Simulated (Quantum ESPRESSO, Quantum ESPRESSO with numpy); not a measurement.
# GaN (2H polytype, cell built by hand): band edges, effective masses and transport, part 7 of 7

Aim: where do the bands of GaN (2H polytype, cell built by hand) have their extrema, how heavy are electrons and holes, and what Seebeck coefficient follows?

Quantum ESPRESSO 7.5; DFT PBEsol, scalar-relativistic, plane waves, GBRV ultrasoft pseudopotentials.

So far. Step 6 (Bands along a path): On this path the gap is direct, 1.91 eV, with the valence top at Γ and the conduction bottom at Γ. Step 7 (Curvature at the band edges): The refined gap is 1.905 eV, within a few meV of the value on the ground-state mesh.

## (8) Transport from the interpolated bands (continued)

Rigid bands, constant relaxation time; rows that the mesh does not resolve are left out; y agrees with x. Transport, by row, the first 40 of 43 rows:

| T (K) | doping (cm^-3, + holes) | mu - E_VBM (eV) | S x (uV/K) | S z (uV/K) | sigma/tau x (1/(Ω m s)) | sigma/tau z (1/(Ω m s)) | kappa_e/tau x (W/(m K s)) | kappa_e/tau z (W/(m K s)) | S² sigma/tau x (W/(m K² s)) | S² sigma/tau z (W/(m K² s)) | R_H, B along z (cm³/C) | Lorenz number (1e-8 V²/K²) | conductivity mass (m_e) | minority/majority carriers | mean S with tau ~ 1/DOS (uV/K) |
| --- | --- | --- | --- | --- | --- | --- | --- | --- | --- | --- | --- | --- | --- | --- | --- |
| 300 | -1.00e21 | 3.115 | -9.5 | -8.5 | 5.96e19 | 6.76e19 | 4.41e14 | 4.96e14 | 5.40e9 | 4.89e9 | -0.00627 | 2.46 | 0.453 | 4.70e-54 | -0.5 |
| 300 | -3.00e20 | 2.585 | -15.4 | -17.2 | 2.57e19 | 2.98e19 | 1.84e14 | 2.12e14 | 6.07e9 | 8.83e9 | -0.0207 | 2.38 | 0.313 | 1.30e-44 | -0.8 |
| 300 | -1.00e20 | 2.281 | -27.7 | -27.6 | 1.10e19 | 1.24e19 | 8.01e13 | 8.72e13 | 8.43e9 | 9.46e9 | -0.0627 | 2.4 | 0.246 | 4.80e-39 | -5.3 |
| 300 | -3.00e18 | 1.931 | -187.9 | -186.2 | 4.36e17 | 4.82e17 | 2.54e12 | 2.82e12 | 1.54e10 | 1.67e10 | -2.08 | 1.94 | 0.187 | 1.20e-31 | -139.5 |
| 300 | -1.00e18 | 1.893 | -275 | -273.2 | 1.47e17 | 1.63e17 | 8.23e11 | 9.12e11 | 1.11e10 | 1.22e10 | -6.23 | 1.87 | 0.185 | 1.60e-30 | -222.3 |
| 300 | -1.00e17 | 1.829 | -469.8 | -468.1 | 1.47e16 | 1.64e16 | 8.10e10 | 8.96e10 | 3.25e9 | 3.59e9 | -62.3 | 1.83 | 0.184 | 1.80e-28 | -414.9 |
| 300 | 1.00e17 | 0.1786 | 806.8 | 823.5 | 1.95e15 | 1.55e15 | 1.11e10 | 9.66e9 | 1.27e9 | 1.05e9 | 82.9 | 1.95 | 1.55 | 1.90e-28 | 761.9 |
| 300 | 1.00e18 | 0.119 | 608.5 | 625.1 | 1.95e16 | 1.55e16 | 1.11e11 | 9.66e10 | 7.22e9 | 6.05e9 | 8.29 | 1.95 | 1.55 | 1.90e-30 | 563.5 |
| 300 | 3.00e18 | 0.0904 | 513.9 | 530.6 | 5.85e16 | 4.65e16 | 3.34e11 | 2.90e11 | 1.55e10 | 1.31e10 | 2.76 | 1.95 | 1.55 | 2.10e-31 | 469.1 |
| 300 | 1.00e19 | 0.0587 | 410.7 | 427.5 | 1.95e17 | 1.55e17 | 1.12e12 | 9.71e11 | 3.29e10 | 2.84e10 | 0.828 | 1.96 | 1.55 | 1.80e-32 | 366.1 |
| 300 | 3.00e19 | 0.0284 | 317.7 | 334.5 | 5.84e17 | 4.69e17 | 3.39e12 | 2.94e12 | 5.90e10 | 5.24e10 | 0.276 | 1.98 | 1.55 | 1.90e-33 | 273.5 |
| 300 | 1.00e20 | -0.0092 | 219.7 | 236.5 | 1.94e18 | 1.60e18 | 1.17e13 | 1.01e13 | 9.36e10 | 8.93e10 | 0.0827 | 2.03 | 1.54 | 1.30e-34 | 177.3 |
| 300 | 3.00e20 | -0.055 | 141.7 | 155.3 | 5.72e18 | 5.05e18 | 3.68e13 | 3.23e13 | 1.15e11 | 1.22e11 | 0.0279 | 2.14 | 1.54 | 7.50e-36 | 103.7 |
| 300 | 1.00e21 | -0.1373 | 79.3 | 81.7 | 1.88e19 | 1.82e19 | 1.28e14 | 1.22e14 | 1.18e11 | 1.21e11 | 0.00869 | 2.26 | 1.52 | 9.30e-38 | 52.9 |
| 600 | -3.00e20 | 2.579 | -31.4 | -32.1 | 2.54e19 | 2.93e19 | 3.66e14 | 4.20e14 | 2.50e10 | 3.03e10 | -0.0209 | 2.4 | 0.317 | 2.10e-22 | -5.8 |
| 600 | -1.00e20 | 2.273 | -54.8 | -56.7 | 1.08e19 | 1.21e19 | 1.49e14 | 1.68e14 | 3.26e10 | 3.89e10 | -0.0628 | 2.3 | 0.25 | 2.30e-19 | -21.9 |
| 600 | -3.00e19 | 2.073 | -106.6 | -107.3 | 3.81e18 | 4.18e18 | 4.78e13 | 5.32e13 | 4.33e10 | 4.82e10 | -0.209 | 2.1 | 0.215 | 3.70e-17 | -60.2 |
| 600 | -3.00e18 | 1.882 | -272.4 | -272 | 4.14e17 | 4.55e17 | 4.60e12 | 5.11e12 | 3.07e10 | 3.37e10 | -2.09 | 1.86 | 0.198 | 1.50e-14 | -215.3 |
| 600 | -1.00e18 | 1.819 | -364.1 | -363.5 | 1.39e17 | 1.53e17 | 1.52e12 | 1.69e12 | 1.84e10 | 2.02e10 | -6.27 | 1.83 | 0.196 | 1.50e-13 | -305.7 |
| 600 | -1.00e17 | 1.697 | -561.1 | -560.5 | 1.39e16 | 1.54e16 | 1.51e11 | 1.68e11 | 4.39e9 | 4.82e9 | -62.6 | 1.82 | 0.196 | 1.60e-11 | -502.1 |
| 600 | 1.00e17 | 0.412 | 905.4 | 918 | 1.91e15 | 1.72e15 | 2.25e10 | 2.04e10 | 1.56e9 | 1.45e9 | 85 | 1.97 | 1.53 | 1.60e-11 | 855.2 |
| 600 | 1.00e18 | 0.2929 | 707 | 719.6 | 1.91e16 | 1.72e16 | 2.25e11 | 2.04e11 | 9.54e9 | 8.88e9 | 8.5 | 1.97 | 1.53 | 1.60e-13 | 656.8 |
| 600 | 3.00e18 | 0.236 | 612.4 | 625 | 5.72e16 | 5.15e16 | 6.74e11 | 6.13e11 | 2.15e10 | 2.01e10 | 2.83 | 1.97 | 1.53 | 1.80e-14 | 562.2 |
| 600 | 1.00e19 | 0.1733 | 508.9 | 521.4 | 1.91e17 | 1.72e17 | 2.25e12 | 2.05e12 | 4.94e10 | 4.67e10 | 0.851 | 1.97 | 1.53 | 1.60e-15 | 458.8 |
| 600 | 3.00e19 | 0.1152 | 414.9 | 427.2 | 5.72e17 | 5.16e17 | 6.76e12 | 6.16e12 | 9.85e10 | 9.42e10 | 0.284 | 1.98 | 1.53 | 1.70e-16 | 365.2 |
| 600 | 1.00e20 | 0.0487 | 313.6 | 325.1 | 1.90e18 | 1.73e18 | 2.27e13 | 2.08e13 | 1.87e11 | 1.83e11 | 0.0853 | 1.99 | 1.53 | 1.40e-17 | 264.9 |
| 600 | 3.00e20 | -0.02 | 225.4 | 234.7 | 5.69e18 | 5.30e18 | 6.90e13 | 6.42e13 | 2.89e11 | 2.92e11 | 0.0286 | 2.02 | 1.52 | 1.30e-18 | 179.7 |
| 600 | 1.00e21 | -0.1207 | 140.1 | 144.8 | 1.89e19 | 1.83e19 | 2.38e14 | 2.32e14 | 3.70e11 | 3.83e11 | 0.00874 | 2.11 | 1.51 | 5.40e-20 | 103.1 |
| 900 | -3.00e20 | 2.57 | -47.1 | -47.9 | 2.51e19 | 2.90e19 | 5.32e14 | 6.07e14 | 5.56e10 | 6.64e10 | -0.021 | 2.35 | 0.32 | 7.40e-15 | -12.1 |
| 900 | -1.00e20 | 2.259 | -81.3 | -83.7 | 1.06e19 | 1.18e19 | 2.09e14 | 2.35e14 | 6.98e10 | 8.29e10 | -0.0633 | 2.2 | 0.257 | 1.20e-12 | -38.1 |
| 900 | -3.00e19 | 2.048 | -147.4 | -148.9 | 3.64e18 | 4.02e18 | 6.50e13 | 7.30e13 | 7.91e10 | 8.91e10 | -0.211 | 2 | 0.224 | 6.20e-11 | -92 |
| 900 | -1.00e19 | 1.921 | -227.5 | -228.5 | 1.28e18 | 1.41e18 | 2.15e13 | 2.41e13 | 6.61e10 | 7.34e10 | -0.632 | 1.88 | 0.214 | 9.50e-10 | -167.8 |
| 900 | -3.00e18 | 1.812 | -325.6 | -326.2 | 3.90e17 | 4.30e17 | 6.40e12 | 7.18e12 | 4.14e10 | 4.57e10 | -2.1 | 1.83 | 0.209 | 1.30e-8 | -263.9 |
| 900 | -1.00e18 | 1.722 | -418.5 | -419.1 | 1.31e17 | 1.44e17 | 2.13e12 | 2.39e12 | 2.29e10 | 2.53e10 | -6.31 | 1.82 | 0.208 | 1.20e-7 | -356.3 |
| 900 | -1.00e17 | 1.542 | -616.2 | -616.7 | 1.31e16 | 1.44e16 | 2.13e11 | 2.38e11 | 4.98e9 | 5.49e9 | -63.1 | 1.81 | 0.208 | 1.30e-5 | -553.7 |
| 900 | 1.00e17 | 0.6674 | 962.6 | 971.6 | 1.90e15 | 1.79e15 | 3.40e10 | 3.25e10 | 1.76e9 | 1.69e9 | 86.4 | 2 | 1.51 | 1.30e-5 | 900.1 |
| 900 | 1.00e18 | 0.4888 | 764.4 | 773.5 | 1.90e16 | 1.79e16 | 3.30e11 | 3.14e11 | 1.11e10 | 1.07e10 | 8.65 | 1.94 | 1.51 | 1.30e-7 | 713.8 |
| 900 | 3.00e18 | 0.4035 | 669.7 | 678.8 | 5.69e16 | 5.38e16 | 9.91e11 | 9.42e11 | 2.55e10 | 2.48e10 | 2.88 | 1.94 | 1.51 | 1.40e-8 | 619.3 |
| 900 | 1.00e19 | 0.3098 | 566.1 | 575.2 | 1.90e17 | 1.79e17 | 3.30e12 | 3.14e12 | 6.07e10 | 5.93e10 | 0.865 | 1.94 | 1.51 | 1.30e-9 | 515.8 |
| 900 | 3.00e19 | 0.2236 | 471.8 | 480.8 | 5.68e17 | 5.38e17 | 9.92e12 | 9.45e12 | 1.27e11 | 1.24e11 | 0.288 | 1.94 | 1.51 | 1.40e-10 | 421.7 |

Mean of the diagonal. Seebeck coefficient against p-type doping:

| p-type doping (cm^-3) | 300 K (μV/K) | 600 K (μV/K) | 900 K (μV/K) |
| --- | --- | --- | --- |
| 1.0e17 | 812 | 910 | 966 |
| 1.0e18 | 614 | 711 | 767 |
| 3.0e18 | 520 | 617 | 673 |
| 1.0e19 | 416 | 513 | 569 |
| 3.0e19 | 323 | 419 | 475 |
| 1.0e20 | 225 | 317 | 372 |
| 3.0e20 | 146 | 228 | 280 |
| 1.0e21 | 80.1 | 142 | 186 |

Density of states against energy, zero at the valence-band maximum; read off at these points:

energy (eV), density of states (states/eV/cell) and a bar:
```
    -1.46       3.68 ##############################
    -1.40       3.04 #########################
    -1.20       2.63 #####################
    -1.00       2.19 ##################
    -0.80       1.56 #############
    -0.60       1.27 ##########
    -0.40       0.90 #######
    -0.20       0.65 #####
     0.00       0.05 
     0.20       0.00 
     0.40       0.00 
     0.60       0.00 
     0.80       0.00 
     1.00       0.00 
     1.20       0.00 
     1.40       0.00 
     1.60       0.00 
     1.80       0.00 
     2.00       0.00 
     2.20       0.01 
     2.40       0.03 
     2.60       0.03 
     2.80       0.06 #
     3.00       0.07 #
     3.20       0.10 #
     3.40       0.13 #
```

Settings: bands on 18×18×8 points, 1203 star functions (5 a point), sums on 105×105×55; no shift of the gap.

The thermal density-of-states mass of electrons, 0.18 mₑ, agrees with 0.17 mₑ from the curvature and the valley count.

## (9) Summary of results

- gap: 1.905 eV, direct
- valence-band maximum: Γ
- conduction-band minimum: Γ
- electron masses (mₑ): 0.158, 0.175, 0.175
- hole masses along [100], from the top branch down (mₑ): 2.17, 0.17, 1.2
- hole masses along [001], from the top branch down (mₑ): 2.06, 2.06, 0.14
- Seebeck coefficient at 300 K, p-type 1e19 cm⁻³ (x, y, z): 411, 411, 428 µV/K

What this shows: GaN (2H polytype, cell built by hand) has a direct gap of 1.91 eV at this level, from Γ to Γ, with conductivity masses of 0.17 mₑ (from the curvature) for electrons and 1.6 mₑ (thermal average) for holes. The conduction valley is nearly isotropic. The valence top is 2-fold degenerate, so holes have several branches whose masses depend on direction. At 1e20 cm⁻³ and 300 K the power factor over τ is larger for holes, by a factor of 11; equal relaxation times are assumed, which favours heavy bands. Between 1e17 and 1e18 cm⁻³ the Seebeck coefficient of holes falls by 198 µV/K, the (k/e) ln 10 = 198 µV/K a decade of a non-degenerate gas. Semilocal functionals usually give gaps that are too small, and light masses that are too light along with them. Spin–orbit coupling is left out, which can shift and split bands of the heavier elements. The cell was built by hand with ideal stacking and relaxed free-standing, without a substrate.

Computed beside measured:

| quantity | measured | PBEsol GBRV ultrasoft, Quantum ESPRESSO |
| --- | --- | --- |
| lattice constant a (Å) | 3.189 | 3.181 (-0.2 %) |
| lattice constant c (Å) | 5.186 | 5.183 (-0.1 %) |
| band gap (direct gap) (eV) | 3.4 | 1.91 (-1.49 eV) |
| effective mass (band mass at the minimum) (m_e) | 0.2 | 0.17 (-15.5 %) |

Measured values from arxiv:1710.05670 (2017), arxiv:2008.11387 (2020) and pmc:6823545 (2019).

**Verdict.** The lattice constant a is off by -0.2 %: good agreement. The lattice constant c is off by -0.1 %: good agreement. The band gap is off by -1.49 eV: a clear miss. Local and semilocal functionals usually give gaps below the measured ones. Zero-point and thermal motion shift the measured gap. The effective mass is off by -15.5 %: fair agreement. The grades are ours: good and fair within 0.7 and 1.5 % for the lattice constant a and 0.8 and 2 % for the lattice constant c. For lattice constants the calculation has a static lattice, without zero-point motion or thermal expansion.

Wall times in the study that this comes from, which may hold more runs than are used here (Quantum ESPRESSO's pw.x, PBEsol, GaN, 4 atoms, cutoff 45 Ry), all on 4 MPI ranks of Intel Xeon at 2.70GHz, shared host:

| run | k-mesh | dense mesh | runs | wall time |
| --- | --- | --- | --- | --- |
| SCF | 6×6×4 | – | 1 | 8.9 s |
| cell relaxation | 9×9×6 | – | 1 | 71 s |
| SCF | 9×9×6 | – | 1 | 20 s |
| states at fixed density | 18×18×8 | 18×18×8 | 1 | 34 s |
| bands at fixed density | – | – | 2 | 15 s each |

Each time is that of one step. Some steps read the files of earlier runs, which need not all be listed here.

[Launcher and loader lines and one remark on files are left out of these logs.]

[Logs are printed without paths, hosts, clocks, repeated set-up lines and the standing remarks that a program may print on its own settings, such as how far it seeks lower states.]

[Hosts, paths, dates, database ids (printed as entryN), source tags and the programs' standing remarks are cut or masked in the printed files.]
